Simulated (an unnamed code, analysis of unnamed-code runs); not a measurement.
**Zr_Sn in monolayer SnS: energy, spin and levels**

Question: what does Zr_Sn cost in monolayer SnS, which spin state does it take, and where do its states lie against the vacuum level? Model: a cell of 36 host atoms with 1 Sn taken out and 1 Zr put in, with vacuum above and below.

Main program and level: unnamed code; plane-wave PAW DFT, PBE; supercells relaxed in a periodic cell with vacuum, the primitive cell and the final single points with the Coulomb interaction cut along the normal.

## (1) Set-up

The cell holds 36 atoms: 17 Sn, 18 S and 1 Zr. Its edges and angles: a = 12.962 Å, b = 12.219 Å, c = 33.000 Å, α = 90.0°, β = 90.0°, γ = 90.0°. It derives from SnS (SnS monolayer (from Pnma)), repeated 3×3×1. Vacuum lies along c. Nearest the centre at fractional (0.500, 0.500, 0.544): Zr18 at 0.12 Å, S23 at 2.72 Å, S19 at 2.72 Å, S20 at 2.75 Å, S7 at 3.25 Å, S11 at 3.25 Å, Sn33 at 4.06 Å, Sn29 at 4.06 Å.

Coordinates:

```xyz
36
Lattice="12.9617 0.0000 0.0000 0.0000 12.2195 0.0000 0.0000 0.0000 33.0000" Properties=species:S:1:pos:R:3
Sn   -0.0567   -0.0011   15.1466
Sn    2.1007    2.0389   17.8538
S     3.9473   -0.0007   17.7627
S     1.7928    2.0374   15.2366
Sn   -0.0581    4.0728   15.1464
Sn    2.1046    6.1113   17.8572
S     3.9528    4.0761   17.7626
S     1.7884    6.1110   15.2413
Sn   -0.0615    8.1460   15.1496
Sn    2.1014   10.1832   17.8560
S     3.9530    8.1454   17.7616
S     1.7907   10.1812   15.2393
Sn    4.2616    0.0005   15.1457
Sn    6.4205    2.0357   17.8531
S     8.2715   -0.0003   17.7613
S     6.1082    2.0362   15.2364
Sn    4.2608    4.0753   15.1456
Zr    6.4225    6.1094   17.8536
S     8.2705    4.0697   17.7595
S     6.1151    6.1107   15.2364
Sn    4.2638    8.1476   15.1452
Sn    6.4221   10.1842   17.8567
S     8.2726    8.1469   17.7655
S     6.1117   10.1830   15.2401
Sn    8.5827    0.0001   15.1451
Sn   10.7438    2.0366   17.8533
S    12.5971    0.0004   17.7635
S    10.4334    2.0351   15.2366
Sn    8.5823    4.0720   15.1428
Sn   10.7391    6.1079   17.8540
S    12.5914    4.0714   17.7630
S    10.4305    6.1082   15.2370
Sn    8.5820    8.1474   15.1484
Sn   10.7435   10.1841   17.8555
S    12.5885    8.1447   17.7662
S    10.4334   10.1837   15.2382
```

The cell's shortest repeat is 12.2 Å. The defect is built on the structure that the defect-free cell relaxes to from random displacements, which lies below the symmetric one at these k-points.

## (2) The perfect sheet

One layer is cut from the bulk crystal and relaxed, atoms and in-plane cell, with the Coulomb interaction cut along the normal so that the layer doesn't feel its images.

cell/input.yaml reads:

```yaml
crystal:
  lattice:
    - [4.334, 0.0, 0.0]
    - [0.0, 3.987, 0.0]
    - [0.0, 0.0, 26.92544]
  atoms:
    - { symbol: Sn, position: [0.0, 0.0, 0.4456752] }
    - { symbol: Sn, position: [0.5, 0.5, 0.5543248] }
    - { symbol: S, position: [0.9009, 0.0, 0.5419291] }
    - { symbol: S, position: [0.4009, 0.5, 0.4580709] }
  periodic: [true, true, false]
basis:
  ecutwfc: 420
  xc_grid: 2
hamiltonian:
  xc: pbe
kpoints:
  mp_grid: { grid: [8, 8, 1] }
scf:
  occupations: { method: fermi_dirac, width: 0.02 }
  max_iter: 100
relax:
  f_tol: 0.005
  max_steps: 60
  cell: {}
output:
  forces: true
checkpoint:
  write: "../cell.run"
  compress: false
  write_wavefunctions: false
  write_every: 100000
```

The run is started by

```console
$ dft run input.yaml --threads 4 --pin off --max-ram 9420MiB --backend cpu --events-out ev --progress --plain --runs-dir out
```

Numbers of over 12 decimals in the logs are rounded to 6 here.

The log of the run:

```text
[... repeated set-up lines and file paths are left out, and long positions are rounded to six places ...]
Warning: crystal.periodic: the lattice vector that does not repeat stood 0.000° off the slab's normal, 26.925 Å along it as the deck builds it. [...]
crystal.periodic: the lattice vector that does not repeat stood 0.000° off the slab's normal, 26.925 Å along it as the deck builds it. [...]
Engine: dft, aarch64-unknown-linux-gnu
Pseudopotentials: kind: paw
Pseudopotential: Sn, paw, valence charge 14, recommended cutoff 420 eV (normal), Sn.paw
Pseudopotential: S, paw, valence charge 6, recommended cutoff 420 eV (normal), S.paw
Functional definition: PBE
  parameter kappa = 0.804
  parameter beta = 0.066725
  exchange = pbe_x(kappa = kappa, mu = beta*pi^2/3)
  correlation = pbe_c(beta = beta)
Crystal: 4 atoms, lattice volume = 512.357 Å³
Basis set: ecut = 420 eV, 10029 PW (Γ), exchange–correlation on 60×54×400 points (8 copies of the dense FFT grid, shifted against one another)
Bands: 24, of which v1, the nominal top of the filled ones, is band 20 counted from 1 (19 counted from 0)
Symmetry: 4 space group operations
Space group: Pmn21 (ITA 31), of the structure as read, at distance tolerance 8.0e-5 Å
k-points: 25 of 64 (time reversal used)
Non-local potential: Sn, projectors of the file, l = 0: 2, l = 1: 2, l = 2: 2, l = 3: 2
Non-local potential: S, projectors of the file, l = 0: 2, l = 1: 2, l = 2: 2
PAW form: soft (Blöchl's): semilocal exchange-correlation on the pseudo side does not see the compensation charge
PAW one-centre angular grid: Sn, 590 points (default); XC on 64 Gauss nodes
PAW one-centre angular grid: S, 110 points (default); XC on 64 Gauss nodes
Initial density: superposition of atomic densities (neutral atoms: chi_scale 0, normalization atom), corrected by the library's trained network
Initial wavefunctions: pseudopotential atomic-orbital guess
Functional: x = pbe(κ = 0.804, μ = 0.219515), c = pbe(β = 0.066725)
SCF iter   1: F=—  HF=-13854.175469 eV  |F-HF|=—  |Δ(HF+E_count)|=         —  Δρ=9.58e-4  dr2=1.02e-2  ethr=1.77e-3  ⟨swp⟩=12.8  Hψ=4358  notcnv=0
preconditioner: auto → Resta (q_TF=auto, 1.784 Å⁻¹)  ε∞=1.4  [insulator: Δε(μ)=1.525 eV  Ē_g=16.037 eV  σ=0.020 eV  W_gap=1.00  n_scr=48 (ndim 8)  ℏωp=10.4 eV  f_vac=0.757  D(μ)=0.00/eV (n_scr^D=0)  ε∞_Penn≈1.4  vacuum switching on, ρ_ref=1.9e-2 e/Å³]
SCF iter   2: F=—  HF=-13854.173384 eV  |F-HF|=—  |Δ(HF+E_count)|=   2.08e-3  Δρ=5.07e-4  dr2=3.21e-3  ethr=2.54e-5  ⟨swp⟩=4.2  Hψ=1738  notcnv=0
SCF iter   3: F=—  HF=-13854.172853 eV  |F-HF|=—  |Δ(HF+E_count)|=   5.31e-4  Δρ=2.35e-4  dr2=3.09e-4  ethr=8.04e-6  ⟨swp⟩=3.5  Hψ=1384  notcnv=0
[...]
relax step   5: F+E_penalty+E_count = -13854.19574635 eV  Δ(F+E_penalty+E_count) = -2.330e-4 eV  max|allowed force component| = 4.793e-3 eV/Å  Δτ_max = 0.0050 Å  P = -0.021 N/m  Ω = 525.084 Å³  energy of the carried Pulay correction = -4.442e-4 eV  fix = [c, alpha, beta]  reactions: c +0.000 N/m  (6 SCF iters, dr2 threshold 7.02e-9 eV, accepted)
[...]
relax step   8: F+E_penalty+E_count = -13854.19686837 eV  Δ(F+E_penalty+E_count) = -3.468e-4 eV  max|allowed force component| = 5.174e-4 eV/Å  Δτ_max = 0.0000 Å  P = +0.005 N/m  Ω = 521.808 Å³  fix = [c, alpha, beta]  reactions: c +0.000 N/m  stress off target by 5.89e-3 N/m on what of the cell is left free  SCF on the basis re-selected at this cell (its energy is not comparable with the rows above)  (6 SCF iters)
basis re-selected at this cell: Δ(F+E_penalty+E_count) = -3.468e-4 eV, ΔP = -0.001 N/m vs the last step (what re-selecting the basis moved, of the pressure what is left beyond the Pulay correction that the steps carried, after the strain that the cell walked [...]
SCF converged after 6 iterations
Free energy (F): -13854.196868 eV
Harris-Foulkes:  -13854.196868 eV  (|F-HF|=2.15e-10)
Internal energy: -13854.196868 eV  (E = F + TS)
E sigma→0 (E₀):  -13854.196868 eV
Fermi energy:    -3.880483 eV
--- Per-component energies (eV) ---
  E_band       = -703.383656
  E_kinetic    = 582.045217
  E_local      = -49668.411538  (includes V_loc(G=0)·N_el)
  E_nonlocal   = -8.481146
  E_hartree    = 24734.050015
  E_xc         = -959.476866
  E_vxc        = -366.156986  (∫ρ·V_xc dr)
  E_paw        = -9467.130108  (= ΣΔE_a)
  E_vpaw       = -710.479360  (= ΣTr[D̂ρ^β])
  E_aug_tail   = 0.000002  (compensation charges beyond the density's cutoff)
  E_ewald      = 20933.207555
  E_smearing   = -0.000000  (= −TS)
  E_closure    = 0.000000  (closes the sum)
  Σ components = -13854.196868   (vs F -13854.196868, Δ=0.00e0)
--- Forces (eV/Å), atoms counted from 1 ---
  atom   1  Sn     0.00009632    -0.00000000    -0.00014454
  atom   2  Sn     0.00009632    -0.00000000     0.00014454
  atom   3  S     -0.00009655     0.00000000    -0.00051741
  atom   4  S     -0.00009655     0.00000000     0.00051741
  max |Σ_I F_I| component: 4.58e-7 eV/Å
--- 2D stress c σ (N/m, compression-positive) ---
        0.003293      -0.000000       0.000000
       -0.000000       0.005888      -0.000000
        0.000000      -0.000000       0.000000
  P = ½ c Tr σ = 0.0046 N/m
--- Relaxed structure (7 steps of the walk, 7 accepted, 1 SCFs on fresh bases) ---
  F+E_penalty+E_count = -13854.19686837 eV   max|allowed force component| = 5.174e-4 eV/Å   (the final SCF, on the basis selected at the relaxed cell)
  cell:  # Å, volume = 521.8081 Å³
    - [4.320577, 0, 0]
    - [0, 4.073160, 0]
    - [0, 0, 29.650876571648]
  atoms:
    - { symbol: Sn, position: [-0.008371, 4.738406663314417e-19, 0.405858] }
    - { symbol: Sn, position: [0.491629, 0.500000, 0.502225] }
    - { symbol: S, position: [0.909271, 1.4034153373382222e-19, 0.492456] }
    - { symbol: S, position: [0.409271, 0.500000, 0.415626] }
```

Elapsed: 39 s, on 4 threads of Arm Neoverse V2, shared host; peak memory 0.82 GiB.

The in-plane vectors went from 4.334 and 3.987 Å, as in the bulk, to 4.321 and 4.073 Å; the layer is 2.86 Å thick between its outer atoms.

## (3) Does the sheet stay flat and symmetric?

The defect-free supercell is relaxed from atoms displaced by 0.08 Å at random. A buckling or a charge-density wave of the sheet itself would otherwise be counted to the defect.

pristine.relax/input.yaml reads:

```yaml
crystal:
  lattice:
    - [12.9617323981, 0.0, 0.0]
    - [0.0, 12.2194792906, 0.0]
    - [0.0, 0.0, 15.0]
  atoms:
    - { symbol: Sn, position: [-0.0027903734, 0.0, 0.4047542472] }
    - { symbol: Sn, position: [0.1638762933, 0.1666666667, 0.5952457528] }
    - { symbol: S, position: [0.3030903734, 0.0, 0.5759359516] }
    - { symbol: S, position: [0.1364237067, 0.1666666667, 0.4240640484] }
[... 26 atom lines left out ...]
    - { symbol: S, position: [0.9697570401, 0.3333333333, 0.5759359516] }
    - { symbol: S, position: [0.8030903734, 0.5, 0.4240640484] }
    - { symbol: Sn, position: [0.6638762933, 0.6666666667, 0.4047542472] }
    - { symbol: Sn, position: [0.8305429599, 0.8333333333, 0.5952457528] }
    - { symbol: S, position: [0.9697570401, 0.6666666667, 0.5759359516] }
    - { symbol: S, position: [0.8030903734, 0.8333333333, 0.4240640484] }
basis:
  ecutwfc: 420
  xc_grid: 2
hamiltonian:
  xc: pbe
kpoints:
  mp_grid: { grid: [1, 1, 1] }
scf:
  occupations: { method: fermi_dirac, width: 0.01 }
  max_iter: 100
output:
  forces: true
relax:
  f_tol: 0.015
  max_steps: 100
  random_displacement: { amplitude: 0.08, seed: 777 }
```

The log of the run:

```text
[...]
Crystal: 36 atoms, lattice volume = 2375.784 Å³
Basis set: ecut = 420 eV, 46401 PW (Γ), exchange–correlation on 180×180×216 points (8 copies of the dense FFT grid, shifted against one another)
Bands: 216, of which v1, the nominal top of the filled ones, is band 180 counted from 1 (179 counted from 0)
Symmetry: 1 space group operations
k-points: 1
[...]
SCF iter   1: F=—  HF=-124687.307530 eV  |F-HF|=—  |Δ(HF+E_count)|=         —  Δρ=1.40e-3  dr2=1.03e-1  ethr=1.77e-3  ⟨swp⟩=6.0  Hψ=832  notcnv=0  defer=16
[...]
SCF iter   8: F=-124687.284447 eV  HF=-124687.284447 eV  |F-HF|=4.98e-7  |Δ(HF+E_count)|=   8.07e-7  Δρ=4.53e-6  dr2=4.76e-7  ethr=1.56e-9  ⟨swp⟩=4.0  Hψ=652  notcnv=0
SCF 1 converged in 8 iterations: F = -124687.284447 eV  dr2 = 4.76e-7
[...]
- { symbol: Sn, position: [0.162150, 0.500611, 0.590171] }
    - { symbol: S, position: [0.304734, 0.334059, 0.583861] }
    - { symbol: S, position: [0.137752, 0.500584, 0.415779] }
    - { symbol: Sn, position: [-0.004967, 0.667123, 0.409660] }
    - { symbol: Sn, position: [0.161905, 0.833838, 0.590091] }
    - { symbol: S, position: [0.304754, 0.667075, 0.583795] }
    - { symbol: S, position: [0.137933, 0.833674, 0.415643] }
    - { symbol: Sn, position: [0.328561, 0.000526, 0.409405] }
    - { symbol: Sn, position: [0.495123, 0.167080, 0.589899] }
    - { symbol: S, position: [0.637928, 0.000458, 0.583777] }
    - { symbol: S, position: [0.471026, 0.167118, 0.415449] }
[...]
- { symbol: Sn, position: [0.661905, 0.333722, 0.409209] }
    - { symbol: Sn, position: [0.828301, 0.500330, 0.589960] }
    - { symbol: S, position: [0.971209, 0.333669, 0.583891] }
    - { symbol: S, position: [0.804496, 0.500356, 0.415493] }
    - { symbol: Sn, position: [0.661879, 0.667240, 0.409585] }
    - { symbol: Sn, position: [0.828638, 0.833910, 0.590055] }
    - { symbol: S, position: [0.970985, 0.667017, 0.584105] }
    - { symbol: S, position: [0.804719, 0.833881, 0.415569] }
[key lines of the parts left out:]
SCF converged after 8 iterations
Free energy (F): -124688.116061 eV
Fermi energy:    0.814296 eV
```

It took 31 s on 4 threads; peak memory 1.9 GiB; 2 min of CPU time.

At the zone centre alone the symmetric supercell lies within 2 meV an atom of the primitive cell's dense mesh.

It ends 0.287 eV below the symmetric cell, with the primitive period kept: the supercell's coarser k-points move the atoms, and the defect is built on these positions.

## (4) Band edges against the vacuum level

With the interaction cut along the normal, the potential far from the sheet is the zero of energy, so band edges and defect states of different cells share one scale, as long as a cell has no dipole along the normal.

The cell differs from the one that the last finished run ended in (c 15.000 → 33.000 Å).

host/input.yaml reads:

```yaml
crystal:
  lattice:
    - [12.9617323981, 0.0, 0.0]
    - [0.0, 12.2194792906, 0.0]
    - [0.0, 0.0, 33.0]
  atoms:
    - { symbol: Sn, position: [-0.0043724954, -8.7585e-05, 0.4589892182] }
    - { symbol: Sn, position: [0.1620687652, 0.1668598151, 0.5410227579] }
    - { symbol: S, position: [0.3045333768, -5.51866e-05, 0.5382626318] }
    - { symbol: S, position: [0.1383119251, 0.1667377245, 0.461715357] }
    - { symbol: Sn, position: [-0.004481184, 0.3333035172, 0.4589819047] }
[... 25 atom lines left out ...]
    - { symbol: S, position: [0.9714318645, 0.3331871341, 0.538273066] }
    - { symbol: S, position: [0.8047184933, 0.4998738791, 0.4617284901] }
    - { symbol: Sn, position: [0.6621014388, 0.6667581816, 0.4590432009] }
    - { symbol: Sn, position: [0.8288605366, 0.8334281869, 0.5410750338] }
    - { symbol: S, position: [0.9712077831, 0.6665350708, 0.5383702577] }
    - { symbol: S, position: [0.8049415235, 0.8333992861, 0.4617632762] }
  periodic: [true, true, false]
basis:
  ecutwfc: 420
  xc_grid: 2
hamiltonian:
  xc: pbe
kpoints:
  mp_grid: { grid: [1, 1, 1] }
scf:
  occupations: { method: fixed }
  max_iter: 100
output:
  forces: true
  eigenvalues: true
  write_potential: true
  volumetric_format: npy
```

The log of the run:

```text
[...]
Crystal: 36 atoms, lattice volume = 5226.725 Å³
Basis set: ecut = 420 eV, 102157 PW (Γ), exchange–correlation on 180×180×450 points (8 copies of the dense FFT grid, shifted against one another)
Bands: 216, of which v1, the nominal top of the filled ones, is band 180 counted from 1 (179 counted from 0)
Symmetry: 1 space group operations
[...]
k-points: 1
[...]
SCF iter   1: F=—  HF=-124688.140151 eV  |F-HF|=—  |Δ(HF+E_count)|=         —  Δρ=9.61e-4  dr2=9.07e-2  ethr=1.77e-3  ⟨swp⟩=8.0  Hψ=872  notcnv=0  defer=32
[...]
SCF iter  10: F=-124688.116077 eV  HF=-124688.116077 eV  |F-HF|=9.23e-9  |Δ(HF+E_count)|=   2.37e-8  Δρ=3.98e-7  dr2=8.42e-9  ethr=2.78e-11  ⟨swp⟩=29.0  Hψ=2440  notcnv=0
SCF 1 converged in 10 iterations: F = -124688.116077 eV  dr2 = 8.42e-9
[...]
SCF converged after 10 iterations
Free energy (F): -124688.116077 eV
[...]
Internal energy: -124688.116077 eV  (E = F + TS)
E sigma→0 (E₀):  -124688.116077 eV
Fermi energy:    -4.726882 eV
[...]
--- Forces (eV/Å), atoms counted from 1 ---
  atom   1  Sn    -0.00124451     0.00067205     0.00393943
  atom   2  Sn    -0.00044938    -0.00225865    -0.00464017
  atom   3  S      0.00654974     0.00187754    -0.00254064
  atom   4  S      0.00025705     0.00083870     0.00440624
  atom   5  Sn    -0.00063715     0.00315197     0.00432982
  atom   6  Sn    -0.00548266     0.00063691    -0.00517436
  atom   7  S     -0.00041553    -0.00409832    -0.00342935
  atom   8  S      0.00374214    -0.00354513    -0.00016058
[...]
atom  33  Sn     0.00105436    -0.00217856     0.00336236
  atom  34  Sn     0.00142811    -0.00089348    -0.00509047
  atom  35  S     -0.00088329     0.00134554    -0.00555361
  atom  36  S     -0.00238275     0.00294184     0.00515586
  max |Σ_I F_I| component: 2.45e-5 eV/Å
--- Band table (eV) ---
[...]
° read free of the cell's end (the report's vacuum.weakly_bound_levels)
```

Run time: 40 s. Hardware: 4 threads; peak memory 3.9 GiB.

No search for the edges ended, so they are those of this mesh alone, and the true gap can be smaller. The valence top lies 4.73 eV and the conduction bottom 2.93 eV below the vacuum level: a gap of 1.80 eV.

(Part 1 of 3 ends here.)

[Logs are printed without paths, hosts, clocks, repeated set-up lines and the standing remarks that a program may print on its own settings, such as how far it seeks lower states.]

[Hosts, paths, dates, database ids (printed as entryN), source tags and the programs' standing remarks are cut or masked in the printed files.]

[Maps of the electrostatic potential energy from the unnamed code leave out the sawtooth potential of an applied field or a dipole correction, so their vacuum need not be flat.]
